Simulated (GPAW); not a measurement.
# LiAl3 (Pm-3m): the Li K absorption edge, part 2 of 3

Aim: the near-edge shape at the Li K edge of LiAl3 (Pm-3m), and what the core hole does to it.

GPAW 26.7.0; X-ray absorption from dipole matrix elements to empty bands, plane-wave PAW LDA.

So far. Step 2 (Ground state of the crystal): The mesh shows no gap, so the system is treated as a metal and the core electron is put at the Fermi level (neutral cell). Step 3 (Spectrum without a core hole, Li atom 4): Main maxima below 24 eV (height): 5.2 eV (0.68), 7.6 eV (1.08), 9.9 eV (1.29) and 17.1 eV (1.55). A K edge sees empty p states on the absorber.

**5. Spectrum with XCH, Li atom 4**

The holes are 5.7 Å apart. In GPAW the data set carries the hole's charge, so charge=0 means a charged cell and charge=-1 a neutral one. The excited electron is kept in the cell, where it fills the lowest empty states and screens the hole. After the field has converged, empty bands are computed with the density fixed and the dipole matrix elements are summed.

xas.py reads:

```python
import numpy as np
from ase import Atoms
from ase.parallel import parprint, paropen
from gpaw import GPAW, PW, FermiDirac, Mixer, MixerDif, setup_paths
from gpaw.test import gen
setup_paths.insert(0, '.')
gen('Li', name='fch1s', xcname='LDA', corehole=(1, 0, 1), write_xml=True)
from gpaw.mpi import world
world.barrier()

atoms = Atoms('Al6Li2',
    cell=[[3.995837, 0, 3.995837],
     [0, 3.995837, 3.995837],
     [-3.995837, 0, 3.995837]],
    scaled_positions=[[0, 0.5, 0],
     [0.5, 0.5, 0.5],
     [0.5, 0, 0],
     [0, 0, 0.5],
     [0, 0.5, 0.5],
     [0.5, 0.5, 0],
     [0, 0, 0],
     [0.5, 0, 0.5]],
    pbc=True)
atoms.calc = calc = GPAW(legacy_gpaw=True, mode=PW(500, force_complex_dtype=True), xc='LDA', setups={6: 'fch1s'},
    kpts={'size': (6, 6, 6), 'gamma': True}, occupations=FermiDirac(0.1),
    charge=-1, mixer=Mixer(0.1, 5, 50), maxiter=150,
    convergence={'density': 0.0001, 'eigenstates': 1e-6}, txt='scf.txt')
energy = atoms.get_potential_energy() + calc.get_reference_energy()
ef = calc.get_fermi_level()
out = dict(energy=energy, fermi=ef, forces=atoms.get_forces().tolist())
parprint(f'all-electron energy {energy:.4f} eV, Fermi level {ef:.4f} eV')
ev = np.array([[calc.get_eigenvalues(k, s) for k in range(len(calc.get_ibz_k_points()))] for s in range(calc.get_number_of_spins())])
out['homo'], out['lumo'], out['counts'] = ev[ev < ef].max(), ev[ev > ef].min(), sorted(set((ev < ef).sum((0, 2)).tolist()))
out['filled'] = (ev[:, 0] < ef).sum(1).tolist()

from ase.units import Ha
from gpaw.xas import dipole_matrix_elements
nb = int(calc.get_number_of_electrons() / 2) + 79
top, nb = nb, nb + 8 + nb // 12
nscf = calc.fixed_density(kpts={'size': (8, 8, 8), 'gamma': True}, nbands=nb,
    convergence={'bands': top, 'eigenstates': 5e-3}, maxiter=60, txt='nscf.txt')
cell = atoms.cell.array
ops = [cell.T @ U.T @ np.linalg.inv(cell.T) for U in nscf.wfs.kd.symmetry.op_scc]
E = np.arange(-6, 34, 0.1)
fwhm = np.interp(E, [4, 25], [0.9, 3.5])
Y, X, zero, highest = 0, 0, 1e9, 1e9
for spin in range(nscf.get_number_of_spins()):
    wfs = nscf.wfs
    mine = wfs.bd.get_slice()  # this rank's bands
    A = dipole_matrix_elements(wfs.setups[6])
    eps = np.zeros((wfs.kd.nibzkpts, nb))
    d = np.zeros((3, A.shape[1], wfs.kd.nibzkpts, nb), complex)
    for kpt in wfs.kpt_u:
        if kpt.s == spin and 6 in kpt.P_ani:
            eps[kpt.k, mine] = kpt.eps_n * Ha
            d[:, :, kpt.k, mine] = (kpt.weight * wfs.nspins / 2) ** 0.5 * np.inner(A, kpt.P_ani[6])
    world.sum(eps)
    world.sum(d)
    T = np.einsum('amkn,bmkn->abkn', d, d.conj()).real
    T = sum(np.einsum('ai,ijkn,bj->abkn', R, T, R) for R in ops) / len(ops)
    empty = eps > ef
    zero, highest = min(zero, eps[empty].min()), min(highest, eps[:, top - 1].min())
    lines = [(eps, T, empty)] if spin == 0 else lines + [(eps, T, empty)]
for eps, T, empty in lines:
    f = np.einsum('aakn->akn', T).reshape(3, -1)
    x = eps.ravel() - zero
    w = np.interp(x, E, fwhm) / 2.35482
    g = np.exp(-0.5 * ((E[:, None] - x) / w) ** 2) / (w * (2 * np.pi) ** 0.5)
    Y = Y + (f * empty.ravel()) @ g.T
    X = X + (f * ~empty.ravel()) @ g.T
out.update(E=E.round(2).tolist(), xas=Y.tolist(), xes=X.tolist(), zero=zero, valid=highest - zero, nk=len(eps), nb=nb)
for i in range(0, len(E), 10):
    parprint(f'{E[i]:7.2f}', *(f'{v:10.3e}' for v in Y[:, i]))
import json
with paropen('out.json', 'w') as f:
    json.dump(out, f)
```

Command:

```sh
$ OMP_NUM_THREADS=1 mpirun -n 4 gpaw python xas.py
```

Numbers of over 12 decimals in the logs are rounded to 6 here.

What it wrote:

```text
Input parameters:
  charge: -1
  convergence: {density: 0.0001,
                eigenstates: 1e-06}
  kpts: {gamma: True,
         size: (6, 6, 6)}
  maxiter: 150
  mixer: {backend: pulay,
          beta: 0.1,
          method: separate,
          nmaxold: 5,
          weight: 50}
  mode: {ecut: 500.0,
         force_complex_dtype: True,
         name: pw}
  occupations: {fixmagmom: False,
                name: fermi-dirac,
                width: 0.1}
  setups: {6: fch1s}

Initialize ...

[... PAW data sets ...]

Reference energy: -39802.356839  # eV

Spin-paired calculation

[... convergence settings ...]
Symmetries present (total): 48
  [... symmetry matrices ...]

216 k-points: 6 x 6 x 6 Monkhorst-Pack grid + [1/12,1/12,1/12]
16 k-points in the irreducible part of the Brillouin zone
       k-points in crystal coordinates                weights
   0:     0.00000000    0.00000000    0.00000000          1/216
   1:     0.16666667    0.16666667    0.00000000          8/216
   2:     0.16666667    0.16666667    0.16666667          6/216
   3:     0.33333333    0.16666667    0.00000000         12/216
   4:     0.33333333    0.33333333   -0.33333333         12/216
   5:     0.33333333    0.33333333    0.00000000          8/216
   6:     0.33333333    0.33333333    0.16666667         24/216
   7:     0.33333333    0.33333333    0.33333333          6/216
   8:     0.50000000    0.33333333   -0.33333333         24/216
   9:     0.50000000    0.33333333    0.00000000         24/216
          ...
  15:     0.50000000    0.50000000    0.50000000          3/216

Wave functions: Plane wave expansion
  Cutoff energy: 500.000 eV
  Number of coefficients (min, max): 3214, 3287
  Pulay-stress correction: 0.000000 eV/Ang^3 (de/decut=0.000000)
  Using FFTW library
  Wavefunction extrapolation:
    Improved wavefunction reuse through dual PAW basis

Occupation numbers: Fermi-Dirac:
  width: 0.1000  # eV

Eigensolver
   Davidson(niter=2)

Densities:
  Coarse grid: 30*30*30 grid
  Fine grid: 60*60*60 grid
  Total Charge: 0.000000

Density mixing:
  Method: separate
  Backend: pulay
  Linear mixing parameter: 0.1
  old densities: 5
  Width of damping distribution: 1.1
  Damping of long wavelength oscillations: 50

[... Hamiltonian set-up ...]
Number of atoms: 8
Number of atomic orbitals: 32
Number of bands in calculation: 17
Number of valence electrons: 21
Bands to converge: occupied

... initialized

Initializing position-dependent things.

Density initialized from atomic densities
Creating initial wave functions:
  17 bands from LCAO basis set

              Al

         Al        Al
            Li

              Al
       Al        Al

            Li

Atomic positions and initial magnetic moments

Positions:
   0 Al     0.000000    1.997918    1.997918    ( 0.0000,  0.0000,  0.0000)
   1 Al     0.000000    1.997918    5.993755    ( 0.0000,  0.0000,  0.0000)
   2 Al     1.997918    0.000000    1.997918    ( 0.0000,  0.0000,  0.0000)
   3 Al    -1.997918    0.000000    1.997918    ( 0.0000,  0.0000,  0.0000)
   4 Al    -1.997918    1.997918    3.995837    ( 0.0000,  0.0000,  0.0000)
   5 Al     1.997918    1.997918    3.995837    ( 0.0000,  0.0000,  0.0000)
   6 Li     0.000000    0.000000    0.000000    ( 0.0000,  0.0000,  0.0000)
   7 Li     0.000000    0.000000    3.995837    ( 0.0000,  0.0000,  0.0000)

Unit cell:
           periodic     x           y           z      points  spacing
  1. axis:    yes    3.995837    0.000000    3.995837    30     0.1538
  2. axis:    yes    0.000000    3.995837    3.995837    30     0.1332
  3. axis:    yes   -3.995837    0.000000    3.995837    30     0.1538

  Lengths:   5.650967   5.650967   5.650967
  Angles:   60.000000  90.000000  60.000000

Effective grid spacing dv^(1/3) = 0.1678

iter:   1   -42.761173
iter:   2   -41.512736   -1.66  -0.68
iter:   3   -40.508715   -1.45  -0.80
iter:   4   -40.595498   -2.08  -1.12
iter:   5   -40.499608   -2.52  -1.30
iter:   6   -40.491861   -3.21  -1.91
iter:   7   -40.491415c  -4.09  -2.07
iter:   8   -40.491343c  -5.45  -2.70
iter:   9   -40.491300c  -5.75  -2.90
iter:  10   -40.491292c  -7.11c -3.49
iter:  11   -40.491295c  -6.94c -3.64
iter:  12   -40.491285c  -7.23c -3.58
iter:  13   -40.491285c  -8.63c -4.26c

Converged after 13 iterations.

Dipole moment: (0.000000, -0.000000, -0.000000) |e|*Ang

Energy contributions relative to reference atoms: (reference = -39802.356839)

Kinetic:        +37.156689
Potential:      -28.754109
External:        +0.000000
XC:             -48.798811
Entropy (-ST):   -0.115495
Local:           -0.037306
SIC:             +0.000000
--------------------------
Free energy:    -40.549032
Extrapolated:   -40.491285

Showing only first 2 kpts
 Kpt  Band  Eigenvalues  Occupancy
  0     8      3.67737    2.00000
  0     9      3.67737    2.00000
  0    10      3.67737    2.00000
  0    11      5.05530    1.99913

  1     8      3.14256    2.00000
  1     9      3.23380    2.00000
  1    10      3.92119    2.00000
[...]
Fermi level: 5.82907

No gap
No difference between direct/indirect transitions

Forces in eV/Ang:
  0 Al    0.00000    0.00000   -0.00000
  1 Al    0.00000   -0.00000   -0.00000
  2 Al    0.00000    0.00000    0.00000
  3 Al    0.00000    0.00000    0.00000
  4 Al    0.00000    0.00000    0.00000
  5 Al   -0.00000   -0.00000   -0.00000
  6 Li    0.00000   -0.00000    0.00000
  7 Li    0.00000    0.00000   -0.00000
Scalar-relativistic atomic LDA calculation for Li (Lithium, Z=3)
Core hole in 1s state (1s occupation: 1.0)
300 radial gridpoints.
|------------------------------------------------|
|------------------------------------------------|
[... the atom generator's iteration count ...]

Energy contributions:
-------------------------
Kinetic:       +4.802428
XC:            -0.868730
Potential:     -8.792701
-------------------------
Total:         -4.859003

state      eigenvalue         ekin         rmax
-----------------------------------------------
1s^1.0 :    -3.111117     4.172383        0.342
2s^1.0 :    -0.451969     0.630045        2.146
2p^0.0 :    -0.373048     0.566752        1.896
-----------------------------------------------
(units: Bohr and Hartree)

Generating PAW setup
Kinetic energy of the core from tauc = 4.172937
Cutoffs:
rc(s)=2.000
rc(p)=2.000
rc(d)=2.000
rc(vbar)=1.800
rc(comp)=2.000
rc(nct)=2.000

Kinetic energy of the core states: 4.172383
Charge: 1.0
Core electrons: 1.0
Valence electrons: 1.0
Pseudo-core charge: 0.040575
Shape function alpha=2.500
Pseudo-electron charge 1.068451
state    eigenvalue         norm
--------------------------------
2s(1) :    -0.451969     1.027876
*s    :     0.548031
2p(0) :    -0.373048     0.945113
*p    :     0.626952
*d    :     0.000000
--------------------------------

Diagonalizing with gridspacing h=0.050

state   all-electron     PAW
-------------------------------
2s:      -0.451969    -0.451984
2p:      -0.373048    -0.373160
*d:                   -0.093511
*f:                   -0.020693
-------------------------------
all-electron energy -39842.8481 eV, Fermi level 5.8291 eV
[...]
31.00  1.812e-03  1.812e-03  1.812e-03
  32.00  2.129e-03  2.129e-03  2.129e-03
  33.00  2.165e-03  2.165e-03  2.165e-03
```

Run time: 32 s. Hardware: 4 MPI ranks of Intel Xeon Platinum 8488C (Sapphire Rapids), shared host; peak memory 0.31 GiB; 2.1 min of CPU time.

The Li K spectrum, Li atom 4, excited-electron core hole (neutral cell) (energy from the lowest empty level; intensity scaled to a mean of 1 over the first 20 eV):

| E (eV) | intensity |
| --- | --- |
| -2.0 | 0.00 |
| -1.5 | 0.00 |
| -1.0 | 0.00 |
| -0.5 | 0.11 |
| 0.0 | 0.53 |
| 0.5 | 0.80 |
| 1.0 | 0.82 |
| 1.5 | 0.79 |
| 2.0 | 0.72 |
| 2.5 | 0.80 |
| 3.0 | 0.81 |
| 3.5 | 0.81 |
| 4.0 | 0.97 |
| 4.5 | 1.15 |
| 5.0 | 1.24 |
| 5.5 | 1.46 |
| 6.0 | 1.70 |
| 6.5 | 1.72 |
| 7.0 | 1.57 |
| 7.5 | 1.41 |
| 8.0 | 1.25 |
| 8.5 | 1.14 |
| 9.0 | 1.08 |
| 9.5 | 0.99 |
| 10.0 | 0.89 |
| 10.5 | 0.83 |
| 11.0 | 0.86 |
| 11.5 | 0.93 |
| 12.0 | 1.02 |
| 12.5 | 1.14 |
| 13.0 | 1.26 |
| 13.5 | 1.33 |
| 14.0 | 1.32 |
| 14.5 | 1.24 |
| 15.0 | 1.12 |
| 15.5 | 1.01 |
| 16.0 | 0.90 |
| 16.5 | 0.80 |
| 17.0 | 0.73 |
| 17.5 | 0.67 |
| 18.0 | 0.62 |
| 18.5 | 0.56 |
| 19.0 | 0.50 |
| 19.5 | 0.44 |
| 20.0 | 0.38 |
| 20.5 | 0.34 |
| 21.0 | 0.32 |
| 21.5 | 0.31 |
| 22.0 | 0.31 |
| 22.5 | 0.32 |
| 23.0 | 0.32 |
| 23.5 | 0.33 |
| 24.0 | 0.33 |
| 24.5 | 0.33 |
| 25.0 | 0.32 |
| 25.5 | 0.32 |
| 26.0 | 0.31 |
| 26.5 | 0.30 |
| 27.0 | 0.30 |
| 27.5 | 0.30 |
| 28.0 | 0.30 |
| 28.5 | 0.32 |
| 29.0 | 0.35 |
| 29.5 | 0.40 |
| 30.0 | 0.47 |

Main maxima below 24 eV (height): 1.2 eV (0.83), 6.3 eV (1.74) and 13.7 eV (1.34). 

The total-energy difference is 56.80 eV. One term is added: -3.34 eV, since the hole is spin-paired here and a spin-polarised one costs that much less in the free atom (computed apart). The photon energy is then 53.46 eV. The tabulated edge of the element is 54.7 eV. The functional leaves an error in such absolute values: in the free atom LDA prices this hole 1.0 eV below PBE (computed apart), and PBE is itself good to a few eV.

**6. Spectrum with FCH, Li atom 4**

The holes are 5.7 Å apart. In GPAW the data set carries the hole's charge, so charge=0 means a charged cell and charge=-1 a neutral one. The excited electron is left out and a uniform background balances the charge. After the field has converged, empty bands are computed with the density fixed and the dipole matrix elements are summed.

Changed against the first core-hole run: core hole to FCH.

Changes to xas.py since step 5:

```diff
@@ -25,3 +25,3 @@
     kpts={'size': (6, 6, 6), 'gamma': True}, occupations=FermiDirac(0.1),
-    charge=-1, mixer=Mixer(0.1, 5, 50), maxiter=150,
+    charge=0, mixer=Mixer(0.1, 5, 50), maxiter=150,
     convergence={'density': 0.0001, 'eigenstates': 1e-6}, txt='scf.txt')
```

What it wrote:

```text
Input parameters:
  convergence: {density: 0.0001,
                eigenstates: 1e-06}
  kpts: {gamma: True,
         size: (6, 6, 6)}
  maxiter: 150
  mixer: {backend: pulay,
          beta: 0.1,
          method: separate,
          nmaxold: 5,
          weight: 50}
  mode: {ecut: 500.0,
         force_complex_dtype: True,
         name: pw}
  occupations: {fixmagmom: False,
                name: fermi-dirac,
[...]
*p    :     0.626952
*d    :     0.000000
--------------------------------

Diagonalizing with gridspacing h=0.050

state   all-electron     PAW
-------------------------------
2s:      -0.451969    -0.451984
2p:      -0.373048    -0.373160
*d:                   -0.093511
*f:                   -0.020693
-------------------------------
all-electron energy -39848.5922 eV, Fermi level 5.6751 eV
[...]
32.00  2.074e-03  2.074e-03  2.074e-03
  33.00  2.178e-03  2.178e-03  2.178e-03
[key lines of the parts left out:]
Converged after 15 iterations.
Dipole moment: (0.000000, -0.000000, -0.000000) |e|*Ang
Free energy:    -46.298431
Fermi level: 5.67515
```

Run time: 32 s. Hardware: 4 MPI ranks; peak memory 0.3 GiB.

| E (eV) | first run | this run |
| --- | --- | --- |
| -2.0 | 0.00 | 0.00 |
| -1.0 | 0.00 | 0.00 |
| 0.0 | 0.53 | 0.43 |
| 1.0 | 0.82 | 0.82 |
| 2.0 | 0.72 | 0.74 |
| 3.0 | 0.81 | 0.82 |
| 4.0 | 0.97 | 0.88 |
| 5.0 | 1.24 | 1.19 |
| 6.0 | 1.70 | 1.61 |
| 7.0 | 1.57 | 1.65 |
| 8.0 | 1.25 | 1.32 |
| 9.0 | 1.08 | 1.09 |
| 10.0 | 0.89 | 0.93 |
| 11.0 | 0.86 | 0.83 |
| 12.0 | 1.02 | 0.96 |
| 13.0 | 1.26 | 1.19 |
| 14.0 | 1.32 | 1.33 |
| 15.0 | 1.12 | 1.18 |
| 16.0 | 0.90 | 0.94 |
| 17.0 | 0.73 | 0.75 |
| 18.0 | 0.62 | 0.63 |
| 19.0 | 0.50 | 0.52 |
| 20.0 | 0.38 | 0.41 |
| 21.0 | 0.32 | 0.33 |
| 22.0 | 0.31 | 0.31 |
| 23.0 | 0.32 | 0.31 |
| 24.0 | 0.33 | 0.32 |
| 25.0 | 0.32 | 0.32 |
| 26.0 | 0.31 | 0.31 |
| 27.0 | 0.30 | 0.30 |
| 28.0 | 0.30 | 0.30 |
| 29.0 | 0.35 | 0.33 |
| 30.0 | 0.47 | 0.43 |

The scaled spectrum changes by 5 % r.m.s. The highest intensity below 16 eV goes from 6.3 eV (1.74) to 6.5 eV (1.74).

The photon energy of the zero moves by -0.06 eV.

**7. Spectrum with HCH, Li atom 4**

The holes are 5.7 Å apart. The data set carries half a charge, which charge=0 leaves uncompensated but for the background. Half a hole is Slater's transition state, a compromise that weakens the attraction. After the field has converged, empty bands are computed with the density fixed and the dipole matrix elements are summed.

Changed against the first core-hole run: core hole from full to half.

Changes to xas.py since step 6:

```diff
@@ -6,3 +6,3 @@
 setup_paths.insert(0, '.')
-gen('Li', name='fch1s', xcname='LDA', corehole=(1, 0, 1), write_xml=True)
+gen('Li', name='hch1s', xcname='LDA', corehole=(1, 0, 0.5), write_xml=True)
 from gpaw.mpi import world
@@ -23,3 +23,3 @@
     pbc=True)
-atoms.calc = calc = GPAW(legacy_gpaw=True, mode=PW(500, force_complex_dtype=True), xc='LDA', setups={6: 'fch1s'},
+atoms.calc = calc = GPAW(legacy_gpaw=True, mode=PW(500, force_complex_dtype=True), xc='LDA', setups={6: 'hch1s'},
     kpts={'size': (6, 6, 6), 'gamma': True}, occupations=FermiDirac(0.1),
```

What it wrote:

```text
Input parameters:
  convergence: {density: 0.0001,
                eigenstates: 1e-06}
  kpts: {gamma: True,
         size: (6, 6, 6)}
  maxiter: 150
  mixer: {backend: pulay,
          beta: 0.1,
          method: separate,
          nmaxold: 5,
          weight: 50}
  mode: {ecut: 500.0,
         force_complex_dtype: True,
         name: pw}
  occupations: {fixmagmom: False,
                name: fermi-dirac,
[...]
*p    :     0.824369
*d    :     0.000000
--------------------------------

Diagonalizing with gridspacing h=0.050

state   all-electron     PAW
-------------------------------
2s:      -0.257231    -0.257224
2p:      -0.175631    -0.175668
*d:                   -0.021916
*f:                    0.024672
-------------------------------
all-electron energy -39877.0083 eV, Fermi level 5.6860 eV
[...]
32.00  1.968e-03  1.968e-03  1.968e-03
  33.00  2.344e-03  2.344e-03  2.344e-03
[key lines of the parts left out:]
Converged after 13 iterations.
Dipole moment: (0.000000, -0.000000, -0.000000) |e|*Ang
Free energy:    -36.813513
Fermi level: 5.68597
```

It took 31 s on 4 MPI ranks; peak memory 0.3 GiB; 2.1 min of CPU time.

| E (eV) | first run | this run |
| --- | --- | --- |
| -2.0 | 0.00 | 0.00 |
| -1.0 | 0.00 | 0.00 |
| 0.0 | 0.53 | 0.25 |
| 1.0 | 0.82 | 0.56 |
| 2.0 | 0.72 | 0.63 |
| 3.0 | 0.81 | 0.71 |
| 4.0 | 0.97 | 0.68 |
| 5.0 | 1.24 | 0.78 |
| 6.0 | 1.70 | 0.99 |
| 7.0 | 1.57 | 1.34 |
| 8.0 | 1.25 | 1.34 |
| 9.0 | 1.08 | 1.29 |
| 10.0 | 0.89 | 1.15 |
| 11.0 | 0.86 | 0.95 |
| 12.0 | 1.02 | 0.98 |
| 13.0 | 1.26 | 1.12 |
| 14.0 | 1.32 | 1.28 |
| 15.0 | 1.12 | 1.37 |
| 16.0 | 0.90 | 1.36 |
| 17.0 | 0.73 | 1.19 |
| 18.0 | 0.62 | 0.97 |
| 19.0 | 0.50 | 0.79 |
| 20.0 | 0.38 | 0.61 |
| 21.0 | 0.32 | 0.45 |
| 22.0 | 0.31 | 0.37 |
| 23.0 | 0.32 | 0.35 |
| 24.0 | 0.33 | 0.35 |
| 25.0 | 0.32 | 0.34 |
| 26.0 | 0.31 | 0.32 |
| 27.0 | 0.30 | 0.30 |
| 28.0 | 0.30 | 0.28 |
| 29.0 | 0.35 | 0.28 |
| 30.0 | 0.47 | 0.32 |

The scaled spectrum changes by 29 % r.m.s. A shift of +1.4 eV leaves 17 %. Another feature, at 15.5 eV (1.38), becomes the highest below 16 eV; the one at 6.3 eV (1.74) is now at 7.4 eV (1.36).

**8. Cell without a hole, the energy reference**

The cell changes for the next run, so it gets a reference energy of its own.

scf.py reads:

```python
import numpy as np
from ase import Atoms
from ase.parallel import parprint, paropen
from gpaw import GPAW, PW, FermiDirac, Mixer, MixerDif, setup_paths
from gpaw.test import gen
setup_paths.insert(0, '.')
gen('Li', name='nch1s', xcname='LDA', corehole=(1, 0, 0), write_xml=True)
from gpaw.mpi import world
world.barrier()

atoms = Atoms('Al3Li',
    cell=[[3.995837, 0, 0],
     [0, 3.995837, 0],
     [0, 0, 3.995837]],
    scaled_positions=[[0, 0.5, 0.5],
     [0.5, 0, 0.5],
     [0.5, 0.5, 0],
     [0, 0, 0]],
    pbc=True)
atoms.calc = calc = GPAW(legacy_gpaw=True, mode=PW(500, force_complex_dtype=True), xc='LDA', setups={3: 'nch1s'},
    kpts={'size': (6, 6, 6), 'gamma': True}, occupations=FermiDirac(0.1),
    charge=0, mixer=Mixer(0.1, 5, 50), maxiter=150,
    convergence={'density': 0.0001, 'eigenstates': 1e-6}, txt='scf.txt')
energy = atoms.get_potential_energy() + calc.get_reference_energy()
ef = calc.get_fermi_level()
out = dict(energy=energy, fermi=ef, forces=atoms.get_forces().tolist())
parprint(f'all-electron energy {energy:.4f} eV, Fermi level {ef:.4f} eV')
ev = np.array([[calc.get_eigenvalues(k, s) for k in range(len(calc.get_ibz_k_points()))] for s in range(calc.get_number_of_spins())])
out['homo'], out['lumo'], out['counts'] = ev[ev < ef].max(), ev[ev > ef].min(), sorted(set((ev < ef).sum((0, 2)).tolist()))
out['filled'] = (ev[:, 0] < ef).sum(1).tolist()
import json
with paropen('out.json', 'w') as f:
    json.dump(out, f)
```

Command:

```sh
$ OMP_NUM_THREADS=1 mpirun -n 4 gpaw python scf.py
```

What it wrote:

```text
Input parameters:
  convergence: {density: 0.0001,
                eigenstates: 1e-06}
  kpts: {gamma: True,
         size: (6, 6, 6)}
  maxiter: 150
  mixer: {backend: pulay,
          beta: 0.1,
          method: separate,
          nmaxold: 5,
          weight: 50}
  mode: {ecut: 500.0,
         force_complex_dtype: True,
         name: pw}
  occupations: {fixmagmom: False,
                name: fermi-dirac,
[...]
--------------------------------
2s(1) :    -0.105610     0.995217
*s    :     0.894390
2p(0) :    -0.041382     0.995581
*p    :     0.958618
*d    :     0.000000
--------------------------------

Diagonalizing with gridspacing h=0.050

state   all-electron     PAW
-------------------------------
2s:      -0.105610    -0.105589
2p:      -0.041382    -0.041286
*d:                    0.026692
*f:                    0.061621
-------------------------------
all-electron energy -19949.7902 eV, Fermi level 5.5965 eV
[key lines of the parts left out:]
Converged after 11 iterations.
Dipole moment: (-0.000000, -0.000000, -0.000000) |e|*Ang
Free energy:    -14.957291
Fermi level: 5.59647
```

Elapsed: 4.1 s, on 4 MPI ranks; peak memory 0.17 GiB; 16 s of CPU time.

(Part 2 of 3 ends here.)

[Banner, clock and machine lines of the logs are left out without a mark of their own.]

[Logs are printed without paths, hosts, clocks, repeated set-up lines and the standing remarks that a program may print on its own settings, such as how far it seeks lower states.]

[Hosts, paths, dates, database ids (printed as entryN), source tags and the programs' standing remarks are cut or masked in the printed files.]

[Lists of maxima count a maximum above −3 eV only where it reaches 4 % of the highest in the window and stands out from its surroundings by 2 % of it (1.5 % where it reaches 55 %); shoulders and weaker maxima are passed over, and of the rest the first, up to two pre-edge ones and the few strongest are named.]
